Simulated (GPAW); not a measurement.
**Energy-loss spectra of GaSb at finite momentum**

Aim: the loss function of GaSb against energy and momentum transfer, as electron energy-loss or inelastic X-ray scattering sees it. The cell comes from an older database entry, whose edges can differ from later determinations, mostly by under a per cent.

Calculated with GPAW 26.7.0; DFT, LDA, plane-wave PAW (GPAW data sets), scalar-relativistic, RPA, finite momentum transfer.

The database entry behind the starting cell differs from later determinations by our own check (about 0.4 % long), so it need not match the best structure at ambient conditions.

## Step 1: The structure

It takes space group F-43m (No. 216, cubic). The conventional cell has a = 6.118 Å, b = 6.118 Å, c = 6.118 Å, α = 90.00°, β = 90.00°, γ = 90.00°. Sb has 4 Ga at 2.65 Å nearest. Ga has 4 Sb at 2.65 Å nearest. Farther neighbours are not listed.

As a file:

```
Sb Ga
1.0
     0.00000    3.05900    3.05900
     3.05900    0.00000    3.05900
     3.05900    3.05900    0.00000
Sb Ga
1 1
Cartesian
  4.5885 4.5885 4.5885
  0.0000 0.0000 0.0000
```

## Step 2: Ground state

First the ground state: is it a metal or has it a gap?

This step: DFT, LDA, plane-wave PAW (GPAW data sets), scalar-relativistic, ground state (GPAW 26.7.0).

The input, gs.py:

```python
from ase import Atoms
from ase.dft.bandgap import bandgap
from gpaw import GPAW, PW, FermiDirac

atoms = Atoms(['Sb', 'Ga'],
              cell=[[0.000000000000, 3.059000000000, 3.059000000000],
                    [3.059000000000, 0.000000000000, 3.059000000000],
                    [3.059000000000, 3.059000000000, 0.000000000000]],
              scaled_positions=[[0.750000000000, 0.750000000000, 0.750000000000],
                                [0.000000000000, 0.000000000000, 0.000000000000]],
              pbc=[True, True, True])
atoms.calc = GPAW(mode=PW(450), xc='LDA', kpts={'size': (6, 6, 6), 'gamma': True},
                  occupations=FermiDirac(0.05), maxiter=150, txt='gs.txt')
print('energy (eV)', atoms.get_potential_energy())
print('Fermi level (eV)', atoms.calc.get_fermi_level())
print('valence electrons', atoms.calc.get_number_of_electrons())
print('gap (eV)', bandgap(atoms.calc, output=None)[0])
print('direct gap (eV)', bandgap(atoms.calc, direct=True, output=None)[0])
atoms.calc.write('gs.gpw')
```

Run with:

```
OMP_NUM_THREADS=1 python gs.py
```

Numbers of over 12 decimals in the logs are rounded to 6 here.

The log of the run:

```text
__  _  _
 | _ |_)|_||  |
 |__||  | ||/\| - 26.7.0

Versions:
  Python: 3.12.14
  ASE:    3.29.0
  Numpy:  2.5.5
  Scipy:  1.18.1
  Libxc:  7.0.0

Input parameters:
  mode=PW(ecut=450.000000),
  kpts=MonkhorstPack(size=(6, 6, 6), gamma=True),
  maxiter=150,
  occupations=Occupations(name='fermi-dirac', width=0.05, fixmagmom=False),
  xc=XC(name='LDA')

Diagonalizing LCAO Hamiltonian
Converting LCAO to pw mode

[...]
| band index |      eig [eV] | occ [0-2] |
|          0 |       -24.057 |     2.000 |
|        ... |               |           |
|          2 |       -24.057 |     2.000 |
|          3 |       -24.039 |     2.000 |
[...]
|         11 |         7.371 |     0.000 |
|         12 |         7.371 |     0.000 |

No gap
No difference between direct/indirect transitions

--- standard output ---
energy (eV) -8.904391
Fermi level (eV) 4.603675
valence electrons 18.0
gap (eV) 0.0
direct gap (eV) 0.0
[key lines of the parts left out:]
Converged in 8 steps
Free energy:      -8.904899
dipole moment: (-11.137327, -11.137327, -11.137327)  # |e|*Ang
```

Wall time 6.2 s (1 thread of Arm Neoverse V1, shared host); peak memory 0.16 GiB.

Numbers from this step:

```
energy       : -8.904 eV
Fermi energy : 4.604 eV
electrons    : 18
```

There are states at the Fermi level within the smearing, so the occupations stay smeared.

## Step 3: Bands for the response

The response needs many more empty bands than the density does.

This step: DFT, LDA, plane-wave PAW (GPAW data sets), scalar-relativistic, bands at fixed density (GPAW 26.7.0).

The input, nscf.py:

```python
from ase.dft.bandgap import bandgap
from gpaw import GPAW, FermiDirac

calc = GPAW('gs.gpw').fixed_density(kpts={'size': (14, 14, 14), 'gamma': True}, nbands=44, convergence={'bands': 38},
                                    occupations=FermiDirac(0.05), txt='nscf.txt')
print('gap (eV)', bandgap(calc, output=None)[0])
print('direct gap (eV)', bandgap(calc, direct=True, output=None)[0])
print('top band over the Fermi level (eV)', min(calc.get_eigenvalues(kpt=k)[37] for k in range(len(calc.get_ibz_k_points()))) - calc.get_fermi_level())
calc.write('full.gpw', mode='all')
```

Run with:

```
OMP_NUM_THREADS=1 python nscf.py
```

The log of the run:

```text
Diagonalizing LCAO Hamiltonian
Converting LCAO to pw mode
convergence criteria:
- Maximum integral of absolute [eigenst]ate change: 4e-08 eV^2 / valence electron
maximum number of iterations: 150

SCF iterations
|iter     |      energy | eigst |  dens |
|iter:   1||             | +3.64 |       |
|iter:   2||             | +2.27 |       |
|iter:   3||             | +1.38 |       |
[...]
|iter:  14||             | -6.77 |       |
|iter:  15||             | -7.29 |       |
|iter:  16||             | -7.67c|       |
SCF steps: 16
  __  _  _
 | _ |_)|_||  |
 |__||  | ||/\| - 26.7.0

Versions:
  Python: 3.12.14
  ASE:    3.29.0
  Numpy:  2.5.5
  Scipy:  1.18.1
  Libxc:  7.0.0

Input parameters:
  mode=PW(ecut=450.000000),
  convergence={'bands': 38},
  gpts=array([24, 24, 24]),
  kpts=MonkhorstPack(size=(14, 14, 14), gamma=True),
  maxiter=150,
  nbands=44,
  occupations=Occupations(name='fermi-dirac', width=0.05, fixmagmom=False),
  parallel={},
  xc=XC(name='LDA')

--- standard output ---
gap (eV) 0.0
direct gap (eV) 0.0
top band over the Fermi level (eV) 28.245583
```

It took 3.1 min on 1 thread; peak memory 0.28 GiB.

## Step 4: Loss at finite momentum

At finite momentum transfer the loss function −Im 1/ε shows plasmons and single-particle transitions.

This step: DFT, LDA, plane-wave PAW (GPAW data sets), scalar-relativistic, RPA, finite momentum transfer (GPAW 26.7.0).

The input, eels.py:

```python
import numpy as np
from gpaw.response.df import DielectricFunction

df = DielectricFunction('full.gpw', frequencies={'type': 'nonlinear', 'domega0': 0.03, 'omega2': 8},
                        ecut=50,
                        eta=0.2,
                        nbands=38,
                        txt='df.txt')
for i, q_c in enumerate([[0.0000000000, 0.0714285714, 0.0000000000], [0.0000000000, 0.2142857143, 0.0000000000], [0.0000000000, 0.3571428571, 0.0000000000], [0.0000000000, 0.5000000000, 0.0000000000]]):
    df.get_eels_spectrum(xc='RPA', q_c=np.array(q_c), filename=f'eels_{i}.csv')
```

Run with:

```
OMP_NUM_THREADS=1 python eels.py
```

The log of the run:

```text
Using integrator: PointIntegrator
NonLinearFrequencyDescriptor(from 0.000 to 59.990 eV, 488 points)
Nonperiodic BCs:  [False False False]
Using integrator: PointIntegrator
NonLinearFrequencyDescriptor(from 0.000 to 59.990 eV, 488 points)
Nonperiodic BCs:  [False False False]
Using integrator: PointIntegrator

Calculating chi0 body with:
    Ground state adapter containing:
    Number of spins: 1
    Number of kpoints: 2744
    Number of irreducible kpoints: 104
    Number of completely occupied states: 6
    Number of partially occupied states: 10

    Linear response parametrization:
    q_c: [0.0, 0.0714285714, 0.0]
    Number of frequency points: 488
    Planewave cutoff: 50.0
    Number of bands: 38
    Number of planewaves: 58
    Broadening (eta): 0.2

Integrating chi0 body.

Symmetries of q_c:
    Direct symmetries (Uq -> q): 6
    Indirect symmetries (TUq -> q): 0
In total 6 allowed symmetries.

560 groups of equivalent kpoints. 79.591837% reduction.

Integral kind: spectral function
```

The job ended after 3.1 min (1 thread; peak memory 0.32 GiB).

Numbers from this step:

* centre of weight of the strongest loss peak in the window: 14.88 eV

The momentum lies along (0.58, -0.58, 0.58); shown as far as the bands summed reach, 28 eV. Table of loss function −Im 1/ε(q,E) by energy loss; read off at these points:

```tsv
energy loss (eV)	q = 0.13 Å⁻¹	q = 0.38 Å⁻¹	q = 0.64 Å⁻¹	q = 0.89 Å⁻¹
0.0	0	0	0	0
1.0	0.0102	0.00411	0.00448	0.00385
2.0	0.0358	0.0138	0.00990	0.00841
3.0	0.0512	0.0393	0.0268	0.0238
4.0	0.0645	0.0682	0.0553	0.0520
5.0	0.0891	0.0978	0.0859	0.0934
6.0	0.124	0.103	0.106	0.0990
7.0	0.182	0.187	0.146	0.135
8.0	0.271	0.239	0.196	0.166
9.0	0.330	0.302	0.270	0.217
10.0	0.435	0.402	0.368	0.272
11.0	0.719	0.587	0.454	0.317
12.0	1.14	0.839	0.554	0.431
13.0	1.74	1.36	0.818	0.561
14.0	2.98	2.31	1.43	0.878
14.7	3.32	2.97	1.80	1.15
15.0	3.27	3.17	2.02	1.19
15.1	3.23	3.20	2.10	1.19
15.7	2.84	3.09	2.49	1.30
16.0	2.77	3.07	2.47	1.32
17.0	1.64	1.87	2.23	1.43
18.0	0.920	1.18	1.78	1.71
19.0	0.610	0.799	1.23	1.77
19.4	0.522	0.687	1.05	1.91
20.0	0.426	0.530	0.832	1.55
21.0	0.296	0.399	0.601	1.10
22.0	0.244	0.291	0.421	0.690
23.0	0.182	0.211	0.284	0.430
24.0	0.142	0.170	0.190	0.292
25.0	0.122	0.125	0.139	0.213
26.0	0.0841	0.0836	0.100	0.149
27.0	0.0541	0.0623	0.0774	0.110
28.0	0.0456	0.0487	0.0586	0.0794
```

The loss function −Im 1/ε(q,E) (q = 0.13 Å⁻¹) has its highest peak at 14.7 eV.

## Step 5: Summary of results

| Item | Value |
| --- | --- |
| centre of weight of the strongest loss peak in the window (loss at finite momentum, q = 0.13 per Å) | 14.9 eV |

What this shows: At q = 0.13 Å⁻¹ the loss function has distinct maxima near 14.7 eV. Loss at finite momentum: the centre of weight of the main loss peak, taken over the points above half height, moves from 14.9 eV at q = 0.13 Å⁻¹ to 16.3 eV at 0.64 Å⁻¹. Heights and fine structure depend on the k-mesh and the broadening typed. Spin-orbit coupling is left out although heavy atoms are present. The window ends at 28 eV, and stronger loss can lie above it. 

[Machine, clock and banner lines and Python warnings are left out of the logs.]

[Logs are printed without paths, hosts, clocks, repeated set-up lines and the standing remarks that a program may print on its own settings, such as how far it seeks lower states.]

[Hosts, paths, dates, database ids (printed as entryN), source tags and the programs' standing remarks are cut or masked in the printed files.]
